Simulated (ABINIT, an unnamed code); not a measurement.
**CsI (Pm-3m): Raman and infrared activity**

Which lines does CsI (Pm-3m) show in Raman and infrared spectra?

Program: ABINIT 10.8.3. Level of theory: DFT LDA, scalar-relativistic, plane waves, PseudoDojo norm-conserving pseudopotentials. Results are calculated unless marked as measured.

This is a report of a sequence of runs, with most program output left out.

## (1) Starting point

Symmetry: Pm-3m, No. 221, cubic system. Conventional cell: a = 4.400 Å, b = 4.400 Å, c = 4.400 Å, α = 90.00°, β = 90.00°, γ = 90.00°. Nearest to Cs lie 8 I at 3.81 Å. Nearest to I lie 8 Cs at 3.81 Å. Farther neighbours and most contacts between anions are not listed.

## (2) Relaxation

The harmonic expansion needs vanishing forces, and a free crystal bears no stress, so cell and atoms are brought to rest. Stress is more sensitive to the basis than forces are: the last 3 Ha under the cutoff are smoothed with ecutsm, and the cutoff is raised above that of the later runs.

The starting cell comes from a relaxation made beforehand in the unnamed code (LDA, PseudoDojo NC).

The input, relax.abi:

```
# relaxation
ionmov 2
optcell 2
dilatmx 1.08
ntime 40
tolmxf 1.0d-05
tolvrs 1.0d-14
prtwf 0
prtden 0
chksymtnons 0

# basis, mesh and filling
ecut 39.0
ecutsm 3.0
ngkpt 6 6 6
nshiftk 1
shiftk 0.0 0.0 0.0
istwfk *1
occopt 1
nband 8
nstep 100
diemac 9.0
prtebands 0
prtgsr 0

# cell and atoms
acell 8.314008366 8.314008366 8.314008366
rprim 
    1.0 0.0 0.0
    0.0 1.0 0.0
    0.0 0.0 1.0
ntypat 2
znucl 55 53
natom 2
typat 1 2
xred 
    0.0 0.0 0.0
    0.5 0.5 0.5
pp_dirpath "./pseudo"
pseudos "Cs.upf, I.upf"
```

On the command line:

```
$ OMP_NUM_THREADS=1 mpirun -n 4 abinit relax.abi > relax.log
```

Little changed from the start: no atom moved by 0.005 Å and no cell edge by 0.1 %.

Read from the output:

```
volume per atom : 42.61 Å³
pressure        : 1.34e-5 GPa
```

## (3) Self-consistent run for the response

The response is built on these wavefunctions, so the potential is converged far more tightly than an energy would need. The mesh is shifted off Γ, since shifted meshes converge sums over the zone faster.

The input, gs.abi:

```
# ground state
tolvrs 1.0d-16
prtden 1
prtwf 1

# basis, mesh and filling
ecut 31.0
ngkpt 6 6 6
nshiftk 1
shiftk 0.5 0.5 0.5
istwfk *1
occopt 1
nband 8
nstep 100
diemac 9.0
prtebands 0
prtgsr 0

# cell and atoms
acell 8.315906643 8.315906643 8.315906643
rprim 
    1.0 0.0 0.0
    0.0 1.0 0.0
    0.0 0.0 1.0
ntypat 2
znucl 55 53
natom 2
typat 1 2
xred 
    0.0 0.0 0.0
    0.5 0.5 0.5
pp_dirpath "./pseudo"
pseudos "Cs.upf, I.upf"
```

On the command line:

```
$ OMP_NUM_THREADS=1 mpirun -n 4 abinit gs.abi > gs.log
```

Read from the output:

* pressure: -0.06280 GPa

The cell stands at -0.063 GPa, close enough for phonons.

## (4) Empty bands

Empty bands on the ground state's density check that the gap assumed so far is there in this cell.

The input, gap.abi:

```
# empty bands on the ground state's density
iscf -2
getden_filepath "gso_DEN"
tolwfr 1.0d-12
nbdbuf 2
prtwf 0

# basis, mesh and filling
ecut 31.0
ngkpt 6 6 6
nshiftk 1
shiftk 0.0 0.0 0.0
istwfk *1
occopt 1
nband 12
nstep 100
diemac 9.0
prtebands 0
prtgsr 0

# cell and atoms
acell 8.315906643 8.315906643 8.315906643
rprim 
    1.0 0.0 0.0
    0.0 1.0 0.0
    0.0 0.0 1.0
ntypat 2
znucl 55 53
natom 2
typat 1 2
xred 
    0.0 0.0 0.0
    0.5 0.5 0.5
pp_dirpath "./pseudo"
pseudos "Cs.upf, I.upf"
```

On the command line:

```
$ OMP_NUM_THREADS=1 mpirun -n 4 abinit gap.abi > gap.log
```

Numbers from this step:

```
gap on the k-mesh : 3.804 eV
```

In this cell the gap on the mesh is 3.8 eV, indirect (smallest direct 3.9 eV), so fixed occupations hold.

## (5) Linear response at Γ

The derivative of the wavefunctions by k comes first, since the response to a field is built on it; then the field and the displacements that symmetry doesn't supply are solved at q = 0. By the 2n+1 theorem the first-order wavefunctions also give third derivatives: Raman tensors and the non-linear susceptibility.

It reads the wavefunctions written in step 3.

The input, dfpt_gamma.abi:

```
ndtset 3

# common to the responses
getwfk_filepath "gso_WFK"
kptopt 2
nqpt 1
qpt 0.0 0.0 0.0
asr 0
chneut 0

# d/dk
rfelfd1 2
rfdir1 1 1 1
iscf1 -3
tolwfr1 1.0d-20

# displacements, field
rfphon2 1
rfatpol2 1 2
rfdir2 1 1 1
rfelfd2 3
getddk2 1
tolvrs2 1.0d-10
prepanl2 1
prtden2 1

# third order
optdriver3 5
getden_filepath3 "gso_DEN"
get1den3 2
get1wf3 2
getddk3 1
d3e_pert1_elfd3 1
d3e_pert1_phon3 1
d3e_pert1_atpol3 1 2
d3e_pert1_dir3 1 1 1
d3e_pert2_elfd3 1
d3e_pert2_dir3 1 1 1
d3e_pert3_elfd3 1
d3e_pert3_dir3 1 1 1
usepead3 1
tolvrs3 1.0d-10

# basis, mesh and filling
ecut 31.0
ngkpt 6 6 6
nshiftk 1
shiftk 0.5 0.5 0.5
istwfk *1
occopt 1
nband 8
nstep 100
diemac 9.0
prtebands 0
prtgsr 0

# cell and atoms
acell 8.315906643 8.315906643 8.315906643
rprim 
    1.0 0.0 0.0
    0.0 1.0 0.0
    0.0 0.0 1.0
ntypat 2
znucl 55 53
natom 2
typat 1 2
xred 
    0.0 0.0 0.0
    0.5 0.5 0.5
pp_dirpath "./pseudo"
pseudos "Cs.upf, I.upf"
```

On the command line:

```
$ OMP_NUM_THREADS=1 mpirun -n 4 abinit dfpt_gamma.abi > dfpt_gamma.log
```

Read from the output:

- miss of the charge sum rule: 0.004732 e
- largest acoustic frequency at the zone centre before the sum rule: -0.09 cm⁻¹
- highest optical zone-centre mode (no LO-TO term): 68.43 cm⁻¹
- lowest optical zone-centre mode: 68.43 cm⁻¹
- mean high-frequency dielectric constant: 3.703
- largest Born charge in size (third of the trace): 1.317 e

Born charge (rows field, columns displacement), before the sum rule (e), principal values of the symmetric part by kind of site:

| atom | atoms with these values | low | middle | high | mean |
| --- | --- | --- | --- | --- | --- |
| Cs1 | 1 | 1.32 | 1.32 | 1.32 | 1.32 |
| I2 | 1 | -1.31 | -1.31 | -1.31 | -1.31 |

In full for I2:

```
-1.31  0.00  0.00
 0.00 -1.31  0.00
 0.00  0.00 -1.31
```

High-frequency dielectric tensor:

```
3.70 0.00 0.00
0.00 3.70 0.00
0.00 0.00 3.70
```

The acoustic modes at Γ come out as far as 0.1 cm⁻¹ from zero, where they should vanish, a small numerical error; the Born charges miss their sum rule by 0.0047 e, which is good.

## (6) Zone-centre analysis

anaddb reads the merged derivatives, imposes the acoustic sum rule and charge neutrality, and adds the LO-TO term along chosen directions.

The input, anaddb.abi:

```
ddb_filepath "gamma_DDB"
output_file "anaddb.abo"
outdata_prefix "anaddb"
asr 1
chneut 1
enunit 2
eivec 1
nph1l 1
qph1l 0.0 0.0 0.0 1.0
dieflag 1
nph2l 3
qph2l 
    1.0 0.0 0.0 0.0
    0.0 0.0 1.0 0.0
    1.0 1.0 1.0 0.0
nlflag 1
ramansr 1
alphon 1
prtmbm 1
```

The input, mrgddb.in:

```
gamma_DDB
merged
3
dfpt_gammao_DS2_DDB
dfpt_gammao_DS3_DDB
gso_DDB
```

On the command line:

```
$ mrgddb < mrgddb.in > mrgddb.log
$ OMP_NUM_THREADS=1 anaddb anaddb.abi > anaddb.log
```

This step gave:

```yaml
mean_static_dielectric_constant: 6.986
highest_mode_moved_by_the_lo_to_term: 93.99 cm⁻¹
```

No LO-TO term; unit eigenvectors of the mass-weighted matrix, from anaddb's displacements. The modes at Γ (shares of kinetic energy by element, %):

| mode | frequency (cm⁻¹) | symmetry | Cs % | I % |
| --- | --- | --- | --- | --- |
| 1 | 0.0 | acoustic | 51 | 49 |
| 2 | 0.0 | acoustic | 51 | 49 |
| 3 | 0.0 | acoustic | 51 | 49 |
| 4 | 68.4 | T1u | 49 | 51 |
| 5 | 68.4 | T1u | 49 | 51 |
| 6 | 68.4 | T1u | 49 | 51 |

Displacements in mode 4 (68.4 cm⁻¹), the largest set to 1:
```
Cs1  0.00  0.00  0.95
I2   0.00  0.00 -1.00
```

Trace of the oscillator strength, degenerate modes summed. Infrared lines, with heights relative to the strongest:

| position (cm⁻¹) | lines merged | IR intensity, relative |
| --- | --- | --- |
| 68 | 3 | 100 |

Static dielectric tensor (ions relaxed, fixed cell):

```
6.99 0.00 0.00
0.00 6.99 0.00
0.00 0.00 6.99
```

The rule moves no optical mode by more than 0.1 cm⁻¹.

## (7) Sum rules set otherwise (asr 0)

Without the rule the raw error of the acoustic modes shows.

anaddb.abi: that of step 6 with these lines changed.

```diff
@@ -3,4 +3,4 @@
 outdata_prefix "anaddb"
-asr 1
-chneut 1
+asr 0
+chneut 0
 enunit 2
```

mrgddb.in is that of step 6.

Zone-centre frequencies as printed; negative means imaginary. Modes:

| mode | frequency (cm⁻¹) |
| --- | --- |
| 1 | -0.09 |
| 2 | -0.09 |
| 3 | -0.09 |
| 4 | 68.43 |
| 5 | 68.43 |
| 6 | 68.43 |

## (8) Cross-check with the unnamed code

The same cell goes through another code at the same cutoff. The files are of one family, but the unnamed code's library holds files of its own making for some heavy elements, so those for I may differ. Its k mesh is centred on Γ.

This step: DFT LDA, scalar-relativistic, plane waves, norm-conserving pseudopotentials of its library (PseudoDojo's, some remade) (unnamed code).

The input, input.yaml:

```yaml
crystal:
  lattice:
    - [4.4005882835, 0.0, 0.0]
    - [0.0, 4.4005882835, 0.0]
    - [0.0, 0.0, 4.4005882835]
  atoms:
    - { symbol: Cs, position: [0.0, 0.0, 0.0] }
    - { symbol: I, position: [0.5, 0.5, 0.5] }
kpoints:
  mp_grid: { grid: [6, 6, 6] }
hamiltonian:
  xc: lda
  pseudopotentials: { kind: nc, accuracy: standard }
scf:
  occupations: { method: fixed }
output:
  eigenvalues: true
basis:
  ecutwfc: 843.553
phonons:
  method: dfpt
  dielectric: true
  rigid_motions: translations
  raman: true
```

On the command line:

```
$ dft run input.yaml --threads 4 --pin off --max-ram 8192MiB --backend cpu --events-out ev --progress --plain --runs-dir out
```

Elapsed: 2.5 min, on 4 threads; peak memory 1.4 GiB; 8.8 min of CPU time.

Numbers from this step:

| Item | Value |
| --- | --- |
| sum-rule residual before enforcement | 1.68e-5 eV/Å² |
| miss of the charge sum rule | 3.79e-4 e |
| estimated error of the dielectric tensor | 0.008488 |
| estimated error of the Born charges | 0.009871 e |
| highest optical zone-centre mode (no LO-TO term) | 68.3 cm⁻¹ |
| lowest optical zone-centre mode | 68.3 cm⁻¹ |
| mean high-frequency dielectric constant | 3.714 |
| mean static dielectric constant | 7.023 |
| highest mode moved by the LO-TO term | 93.92 cm⁻¹ |

Transverse modes. Infrared lines, with heights relative to the strongest:

| position (cm⁻¹) | label | IR intensity ((D/Å)²/amu), degenerate modes summed, relative |
| --- | --- | --- |
| 68 | T1u | 100 |

The log warns that the force constants on this k mesh are to be taken as unconverged.

## (9) The two compared: ABINIT PseudoDojo and the unnamed code, library NC

Worked out from the results:

| Property | Result |
| --- | --- |
| root-mean-square difference | 0.13 cm⁻¹ |
| largest difference | 0.13 cm⁻¹ |

Frequencies side by side, by row:

| q (reciprocal lattice) | mode | ABINIT PseudoDojo (cm⁻¹) | unnamed code, library NC (cm⁻¹) |
| --- | --- | --- | --- |
| 0 0 0 | 1 | 0 | 0 |
| 0 0 0 | 2 | 0 | 0 |
| 0 0 0 | 3 | 0 | 0 |
| 0 0 0 | 4 | 68.43 | 68.3 |
| 0 0 0 | 5 | 68.43 | 68.3 |
| 0 0 0 | 6 | 68.43 | 68.3 |

The two runs side by side. Further quantities:

| quantity | ABINIT PseudoDojo | unnamed code, library NC |
| --- | --- | --- |
| mean ε∞ | 3.703 | 3.714 |
| largest Born charge in size (e; the first before, the second after the charge sum rule) | 1.317 | 1.317 |
| summed IR intensity ((D/Å)²/amu) | 1.843 | 1.85 |
| summed Raman activity (Å⁴/amu) | 0 | 0 |

At the zone centre the largest difference (acoustic modes at Γ apart) is 0.2 % of the highest mode.

## (10) What came out

```json
{"space group after relaxation": "Pm-3m", "volume per atom": "42.6 Å³", "highest optical zone-centre mode (no LO-TO term)": "68.4 cm⁻¹", "highest mode moved by the LO-TO term": "94.0 cm⁻¹", "mean high-frequency dielectric constant": "3.70", "largest Born charge in size (third of the trace)": "1.32 e", "mean static dielectric constant": "6.99", "imaginary optical modes at the zone centre (no q mesh in this session)": "none", "largest difference from the unnamed code, library NC": "0.13 cm⁻¹"}
```

In words: No mode is Raman active in this structure; the strongest infrared line lies at 68 cm⁻¹. At the LDA level the optical modes of CsI (Pm-3m) at the zone centre (no LO-TO term) lie at 68 cm⁻¹. Along the directions run, the highest mode that the macroscopic field moves lies at 94 cm⁻¹. Lattice motion raises the mean dielectric constant from 3.703 to 6.986. The Born charge of Cs is 1.317 e against a formal charge of +1, somewhat above it. The Lyddane-Sachs-Teller relation holds: (ωLO/ωTO)² is 1.89 and ε₀/ε∞ is 1.89. ABINIT PseudoDojo and the unnamed code, library NC agree to 0.13 cm⁻¹ (0.2 % of the highest mode compared) on all solved modes but the acoustic ones at Γ, without the LO-TO term. These are harmonic frequencies at zero temperature: anharmonic shifts and linewidths and thermal expansion are left out. Spin-orbit coupling is left out, which can matter for the heavy elements here. The unnamed code warns that the cutoff lies 11 % under the one recommended for these files; agreement at one cutoff is not convergence. The unnamed code's log warns that force constants on this k mesh are to be taken as unconverged.

[Host names and launcher messages were left out of these logs when they were recorded.]

[Logs are printed without paths, hosts, clocks, repeated set-up lines and the standing remarks that a program may print on its own settings, such as how far it seeks lower states.]

[Hosts, paths, dates, database ids (printed as entryN), source tags and the programs' standing remarks are cut or masked in the printed files.]
